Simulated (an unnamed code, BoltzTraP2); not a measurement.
**CdF2: band edges, effective masses and transport**

How do electrons and holes move in CdF2? Find the band edges, their curvature and the transport coefficients against doping.

Method: DFT LDA, scalar-relativistic, plane waves, PAW, in the unnamed code.

Most raw output is cut from this account.

**1. The structure**

Symmetry: Fm-3m, No. 225, cubic system. Conventional cell: a = 5.388 Å, b = 5.388 Å, c = 5.388 Å, α = 90.00°, β = 90.00°, γ = 90.00°. Cd has 8 F at 2.33 Å nearest. Nearest to F lie 4 Cd at 2.33 Å. Farther neighbours and most contacts between anions are not listed.

Structure file:

```cif
data_structure
_symmetry_space_group_name_H-M 'P 1'
_symmetry_Int_Tables_number 1
_cell_length_a 3.8099
_cell_length_b 3.8099
_cell_length_c 3.8099
_cell_angle_alpha 60.000
_cell_angle_beta 60.000
_cell_angle_gamma 60.000
_cell_volume 39.10
loop_
_atom_site_label
_atom_site_type_symbol
_atom_site_fract_x
_atom_site_fract_y
_atom_site_fract_z
_atom_site_occupancy
Cd1 Cd 0.00000 0.00000 0.00000 1
F2 F 0.25000 0.25000 0.25000 1
F3 F 0.75000 0.75000 0.75000 1
```

**2. A first look on a coarse mesh**

A cheap first run: it tells metal from semiconductor and sets the mesh and the occupations of what follows.

Contents of input.yaml:

```yaml
crystal:
  lattice:
    - [0.0, 2.694, 2.694]
    - [2.694, 0.0, 2.694]
    - [2.694, 2.694, 0.0]
  atoms:
    - { symbol: Cd, position: [0.0, 0.0, 0.0] }
    - { symbol: F, position: [0.25, 0.25, 0.25] }
    - { symbol: F, position: [0.75, 0.75, 0.75] }
kpoints:
  mp_grid: { grid: [6, 6, 6] }
hamiltonian:
  xc: lda
scf:
  occupations: { method: gaussian, width: 0.1 }
output:
  forces: true
  stress: true
  eigenvalues: true
```

On the command line:

```console
$ dft run input.yaml --threads 2 --pin off --max-ram 5120MiB --backend cpu --events-out ev --progress --plain --runs-dir out
```

Run time: 0.46 s. Hardware: 2 threads of Arm Neoverse V2, shared host; peak memory 0.26 GiB.

Numbers from this step:

| Quantity | Value |
| --- | --- |
| free energy | -9706.3155 eV |
| pressure | -5.704 GPa |
| energy per atom | -3235.4385 eV |
| volume per atom | 13.03 Å³ |
| VBM k | 0.1667, -0.5, -0.3333 |
| CBM k | 0, 0, 0 |
| gap on the ground-state mesh | 2.831 eV |
| direct gap on the ground-state mesh | 3.286 eV |

The cell starts stretched (-5.7 GPa), and the mesh shows a gap of 2.83 eV.

**3. Relaxation**

Gaps and masses hang on the geometry, which is therefore relaxed at this level first.

input.yaml, the sections that differ from step 2:

```yaml
kpoints:
  mp_grid: { grid: [8, 8, 8] }
scf:
  occupations: { method: gaussian, width: 0.02 }
output:
  forces: true
  stress: true
  eigenvalues: true
  write_density: true
  write_potential: true
  elf: true
  volumetric_format: npy
relax:
  adjacent_minimum: "off"
  f_tol: 0.005
  max_steps: 80
  cell: { stress_tol: 0.05 }
# crystal, hamiltonian: as in step 2
```

It took 4 s on 2 threads; peak memory 0.3 GiB; 7.5 s of CPU time.

Step by step:

```
step  energy less that of the first step (eV)  largest force component (eV/Å)  pressure (GPa)  volume (Å³)
   1                                   0.0000                          0.0000           -5.70        39.10
   2                                  -0.0445                          0.0000            0.20        37.23
   3                                  -0.0442                          0.0000           -0.01        37.29
  4*                                  -0.0360                          0.0000           -0.43        37.29
   5                                  -0.0369                          0.0000            0.00        37.17
  6*                                  -0.0363                          0.0000           -0.02        37.17
```

Relaxation steps marked * repeat the geometry before them on a plane-wave basis chosen anew for their cell, so energy and pressure can jump there.

Forces are held to the 48 operations that the run works with; a distortion that breaks them can't arise in this run.

```
conventional cell, symmetrised  before  after  change
                         a (Å)   5.388  5.298  -1.7 %
                         b (Å)   5.388  5.298  -1.7 %
                         c (Å)   5.388  5.298  -1.7 %
              volume (Å³/atom)   13.03  12.39  -4.9 %
```

The relaxed structure:

```xyz
3
Lattice="0.0000 2.6488 2.6488 2.6488 0.0000 2.6488 2.6488 2.6488 0.0000" Properties=species:S:1:pos:R:3 pbc="T T T"
Cd    0.0000    0.0000    0.0000
F     1.3244    1.3244    1.3244
F     3.9732    3.9732    3.9732
```

This step gave:

```
free energy                         : -9706.3515 eV
pressure                            : -0.01879 GPa
energy per atom                     : -3235.4505 eV
volume per atom                     : 12.39 Å³
VBM k                               : 0.25, -0.5, -0.25
gap on the ground-state mesh        : 2.992 eV
direct gap on the ground-state mesh : 3.398 eV
```

ELF in the ac plane of a cell with a along [110], b along [-110] and c along [001] of the cube at fractional y = 0.000, with atoms of Cd and F within 0.2 Å of it. It is the smooth field of the valence electrons, not physical close to the nuclei.

Values, 8 rows by 16 columns, each cell a mean:
```
0.61 0.38 0.16 0.36 0.42 0.22 0.28 0.56 0.61 0.38 0.16 0.36 0.42 0.22 0.28 0.56
0.19 0.13 0.51 0.74 0.69 0.66 0.20 0.17 0.19 0.13 0.51 0.74 0.69 0.66 0.20 0.17
0.03 0.12 0.55 0.74 0.74 0.67 0.23 0.03 0.03 0.12 0.55 0.74 0.74 0.67 0.23 0.03
0.01 0.03 0.12 0.24 0.26 0.15 0.04 0.01 0.01 0.03 0.12 0.24 0.26 0.15 0.04 0.01
0.01 0.04 0.20 0.40 0.43 0.30 0.09 0.01 0.01 0.04 0.20 0.40 0.43 0.30 0.09 0.01
0.04 0.13 0.60 0.74 0.69 0.71 0.26 0.04 0.04 0.13 0.60 0.74 0.69 0.71 0.26 0.04
0.28 0.17 0.41 0.72 0.74 0.58 0.17 0.25 0.28 0.17 0.41 0.72 0.74 0.58 0.17 0.25
0.72 0.44 0.16 0.21 0.24 0.13 0.32 0.64 0.72 0.44 0.16 0.21 0.24 0.13 0.32 0.64
```
Columns run along a (7.5 Å), rows up along c (5.3 Å), edges of the conventional cell, whose origin can differ from the input's. Atoms in or near the plane, at fractional coordinates: Cd at (0.00, 0.00), Cd at (0.50, 0.00), F at (0.25, 0.25), F at (0.75, 0.25), F at (0.25, 0.75), F at (0.75, 0.75).

Valence density in the ac plane of a cell with a along [110], b along [-110] and c along [001] of the cube at fractional y = 0.000, with atoms of Cd and F within 0.2 Å of it. It is the smooth field of the valence electrons, not physical close to the nuclei.

Ten steps, logarithmic in the rise over the least value, from '0' (0 e/Å³) to '9' (22 e/Å³), each cell a mean:
```
974111114798621111268
652234322566322442246
221367631222125775212
001478731000025885200
000256520000014664100
000122210000001221000
000001000000000000000
000011100000000110000
000134310000012442100
001367631000025775200
111478731111125885211
432356522344224664224
863122213687522222257
984111115899631111369
```
Columns run along a (7.5 Å), rows up along c (5.3 Å), edges of the conventional cell, whose origin can differ from the input's. Atoms in or near the plane, at fractional coordinates: Cd at (0.00, 0.00), Cd at (0.50, 0.00), F at (0.25, 0.25), F at (0.75, 0.25), F at (0.25, 0.75), F at (0.75, 0.75).

Electrostatic potential energy in the ac plane of a cell with a along [110], b along [-110] and c along [001] of the cube at fractional y = 0.000, with atoms of Cd and F within 0.2 Å of it. With pseudopotentials it is smooth inside the atoms' cores, unlike the true potential.

Ten even steps from '0' (-34 eV) to '9' (14 eV), each cell a mean:
```
235899985323479999743
457876787544688668854
779720288777894005987
999700179999993003999
999942499999997227999
999998999999999999999
999999999999999999999
999999999999999999999
999986899999999669999
999820289999995005999
899700179988993003998
568842488655786227875
346898986433579999753
135899985312469999642
```
Columns run along a (7.5 Å; values clipped at the 3rd and 97th percentile), rows up along c (5.3 Å), edges of the conventional cell, whose origin can differ from the input's. Atoms in or near the plane, at fractional coordinates: Cd at (0.00, 0.00), Cd at (0.50, 0.00), F at (0.25, 0.25), F at (0.75, 0.25), F at (0.25, 0.75), F at (0.75, 0.75).

**4. Tighter thresholds**

The runs that follow take small differences, which need a base closer to rest than an ordinary relaxation gives.

Contents of input.yaml:

```yaml
crystal:
  lattice:
    - [0.0, 2.6488276257, 2.6488276257]
    - [2.6488276257, 0.0, 2.6488276257]
    - [2.6488276257, 2.6488276257, 0.0]
  atoms:
    - { symbol: Cd, position: [0.0, 0.0, 0.0] }
    - { symbol: F, position: [0.25, 0.25, 0.25] }
    - { symbol: F, position: [0.75, 0.75, 0.75] }
kpoints:
  mp_grid: { grid: [8, 8, 8] }
hamiltonian:
  xc: lda
scf:
  occupations: { method: fixed }
output:
  forces: true
  stress: true
  eigenvalues: true
relax:
  adjacent_minimum: "off"
  f_tol: 0.001
  max_steps: 60
  cell: { stress_tol: 0.01 }
```

Wall time 1.8 s (2 threads); peak memory 0.29 GiB; 3.3 s of CPU time.

Little changed from the start: no atom moved by 0.005 Å and no cell edge by 0.1 %.

Numbers from this step:

```
free energy : -9706.3516 eV
pressure    : -0.001828 GPa
```

**5. Bands over the whole zone**

Transport needs the bands over the whole zone. They are solved at fixed density on 18×18×18 points, with empty bands.

Contents of input.yaml:

```yaml
crystal:
  lattice:
    - [0.0, 2.6487099273, 2.6487099273]
    - [2.6487099273, 0.0, 2.6487099273]
    - [2.6487099273, 2.6487099273, 0.0]
  atoms:
    - { symbol: Cd, position: [0.0, 0.0, 0.0] }
    - { symbol: F, position: [0.25, 0.25, 0.25] }
    - { symbol: F, position: [0.75, 0.75, 0.75] }
kpoints:
  mp_grid: { grid: [8, 8, 8] }
  band_path:
    path:
      - [[0.0, 0.0, 0.0], [0.5, 0.0, 0.5], [0.625, 0.25, 0.625]]
      - [[0.375, 0.375, 0.75], [0.0, 0.0, 0.0], [0.5, 0.5, 0.5], [0.5, 0.25, 0.75], [0.5, 0.0, 0.5]]
    npoints: 8
hamiltonian:
  xc: lda
scf:
  occupations: { method: gaussian, width: 0.01 }
  n_extra_bands: 9
output:
  eigenvalues: true
  boltztrap: { nscf_kmesh: [18, 18, 18] }
checkpoint:
  read: start.run
  write: ck
  compress: false
  write_wavefunctions: false
  write_every: 100000
```

Wall time 3.4 s (2 threads); peak memory 0.32 GiB.

The electronic bands at the labelled points (eV, zero at the Fermi level of the run; v1 is the highest filled band, c1 the lowest empty one):

| point | v4 | v3 | v2 | v1 | c1 |
| --- | --- | --- | --- | --- | --- |
| Γ | -2.65 | -1.90 | -1.90 | -1.90 | 1.50 |
| halfway | -3.50 | -1.99 | -1.82 | -1.82 | 3.82 |
| X | -4.65 | -2.14 | -1.59 | -1.59 | 6.66 |
| halfway | -4.36 | -2.20 | -1.76 | -1.62 | 6.67 |
| U | -3.92 | -2.61 | -1.92 | -1.70 | 6.62 |
| jump to K | -3.92 | -2.61 | -1.92 | -1.70 | 6.62 |
| halfway | -3.09 | -2.65 | -1.95 | -1.89 | 4.14 |
| Γ | -2.65 | -1.90 | -1.90 | -1.90 | 1.50 |
| halfway | -3.04 | -2.67 | -1.90 | -1.90 | 3.48 |
| L | -3.60 | -3.60 | -1.84 | -1.84 | 5.83 |
| halfway | -3.61 | -3.15 | -2.01 | -1.72 | 6.21 |
| W | -3.16 | -3.16 | -2.24 | -1.50 | 6.74 |
| halfway | -4.23 | -2.19 | -2.08 | -1.54 | 6.70 |
| X | -4.65 | -2.14 | -1.59 | -1.59 | 6.66 |

On this path the gap is indirect, 2.99 eV, with the valence top at W and the conduction bottom at Γ. The least direct gap is 3.40 eV.

**6. Locating the extrema**

An extremum need not lie on a mesh point. Small steps around each candidate give slope and curvature, and a Newton step moves towards the true extremum.

input.yaml, the sections that differ from step 5:

```yaml
kpoints:
  mp_grid: { grid: [8, 8, 8] }
output:
  eigenvalues: true
  eigenstates:
    kpoints:
      - [0.222222222, -0.5, -0.277777778]
      - [0.222222222, -0.475943739, -0.253721517]
      - [0.246278483, -0.5, -0.253721517]
      - [0.246278483, -0.475943739, -0.277777778]
      - [0.239232568, -0.482989655, -0.243757087]
      - [0.205211877, -0.482989655, -0.277777778]
      - [0.239232568, -0.465979309, -0.260767432]
      - [0.205211877, -0.5, -0.260767432]
      - [0.256242913, -0.482989655, -0.260767432]
      - [0.222222222, -0.517010345, -0.260767432]
      - [0.222222222, -0.524056261, -0.301834039]
      - [0.198165961, -0.5, -0.301834039]
      - [0.198165961, -0.524056261, -0.277777778]
      - [0.205211877, -0.517010345, -0.311798469]
      - [0.239232568, -0.517010345, -0.277777778]
      - [0.205211877, -0.534020691, -0.294788123]
      - [0.239232568, -0.5, -0.294788123]
      - [0.188201531, -0.517010345, -0.294788123]
      - [0.222222222, -0.482989655, -0.294788123]
# crystal, hamiltonian, scf, checkpoint: as in step 5
```

The job ended after 0.9 s (2 threads; peak memory 0.27 GiB).

**7. Locating the extrema**

input.yaml, the sections that differ from step 6:

```yaml
output:
  eigenvalues: true
  eigenstates:
    kpoints:
      - [0.250312015, -0.5, -0.249687985]
      - [0.250312015, -0.491981246, -0.241669231]
      - [0.258330769, -0.5, -0.241669231]
      - [0.258330769, -0.491981246, -0.249687985]
      - [0.25598213, -0.494329885, -0.238347755]
      - [0.2446419, -0.494329885, -0.249687985]
      - [0.25598213, -0.48865977, -0.24401787]
      - [0.2446419, -0.5, -0.24401787]
      - [0.261652245, -0.494329885, -0.24401787]
      - [0.250312015, -0.505670115, -0.24401787]
      - [0.250312015, -0.508018754, -0.257706739]
      - [0.242293261, -0.5, -0.257706739]
      - [0.242293261, -0.508018754, -0.249687985]
      - [0.2446419, -0.505670115, -0.261028215]
      - [0.25598213, -0.505670115, -0.249687985]
      - [0.2446419, -0.51134023, -0.2553581]
      - [0.25598213, -0.5, -0.2553581]
      - [0.238971785, -0.505670115, -0.2553581]
      - [0.250312015, -0.494329885, -0.2553581]
# crystal, kpoints, hamiltonian, scf, checkpoint: as in step 6
```

It took 0.9 s on 2 threads; peak memory 0.27 GiB; 1.6 s of CPU time.

**8. Effective masses**

The curvature is taken from levels at small steps around each extremum, in 13 directions and at two step lengths.

input.yaml, the sections that differ from step 7:

```yaml
output:
  eigenvalues: true
  eigenstates:
    kpoints:
      - [0.0, 0.0, 0.0]
      - [0.0, 0.003372442, 0.003372442]
      - [0.003372442, 0.0, 0.003372442]
      - [0.003372442, 0.003372442, 0.0]
      - [0.002384677, 0.002384677, 0.004769354]
      - [-0.002384677, 0.002384677, 0.0]
      - [0.002384677, 0.004769354, 0.002384677]
      - [-0.002384677, 0.0, 0.002384677]
      [... 151 more points cut here ...]
# crystal, kpoints, hamiltonian, scf, checkpoint: as in step 7
```

Run time: 2.5 s. Hardware: 2 threads; peak memory 0.31 GiB.

This step gave:

- gap: 2.992 eV
- least direct gap at the extrema: 3.398 eV

Principal masses from central differences at 0.008 and 0.03 1/Å; none where several bands meet, where no mass tensor could be fitted or where the gap at the point is too small for a parabola. Band extrema:

```csv
band,point,k1,k2,k3,valleys in the zone,degeneracy,E - E_VBM (eV),direct gap there (eV),m1 (m_e),m2 (m_e),m3 (m_e),DOS mass of one valley (m_e),conductivity mass (m_e),non-parabolicity (1/eV)
conduction,Γ,0,0,0,1,1,2.992,3.398,0.369,0.369,0.369,0.369,0.369,-
valence,W,0.25,-0.5,-0.25,6,1,0,8.237,2.17,2.17,6.47,3.12,2.79,-
valence,Γ,0,0,0,1,3,-0.4059,3.398,-,-,-,-,-,-
```

Cartesian directions of the cell. Directional masses, by row:

```
      band  point  branch from the edge  offset from the edge (eV)  m along 100 (m_e)  m along 010 (m_e)  m along 001 (m_e)  m along 110 (m_e)  m along 101 (m_e)  m along 011 (m_e)  m along 111 (m_e)
conduction      Γ                     1                          0              0.369              0.369              0.369              0.369              0.369              0.369              0.369
   valence      W                     1                          0               2.17               6.49               2.17               3.25               2.17               3.25               2.78
   valence      Γ                     1                          0               16.7               16.7               16.7                  -                  -                  -               15.9
   valence      Γ                     2                          0               5.67               5.67               5.67               5.42               5.42               5.42               15.9
   valence      Γ                     3                          0               5.67               5.67               5.67               4.33               4.33               4.33               3.35
```

The band alignment (eV, zero at the valence-band maximum):

```
              energy (eV)
conduction Γ         2.99
   valence W         0.00
   valence Γ        -0.41
   valence Γ        -0.41
   valence Γ        -0.41
```

The refined gap is 2.992 eV, within a few meV of the value on the ground-state mesh.

(Part 1 of 3 ends here.)

[Launcher and loader lines and one remark on files are left out of these logs.]

[Logs are printed without paths, hosts, clocks, repeated set-up lines and the standing remarks that a program may print on its own settings, such as how far it seeks lower states.]

[Hosts, paths, dates, database ids (printed as entryN), source tags and the programs' standing remarks are cut or masked in the printed files.]
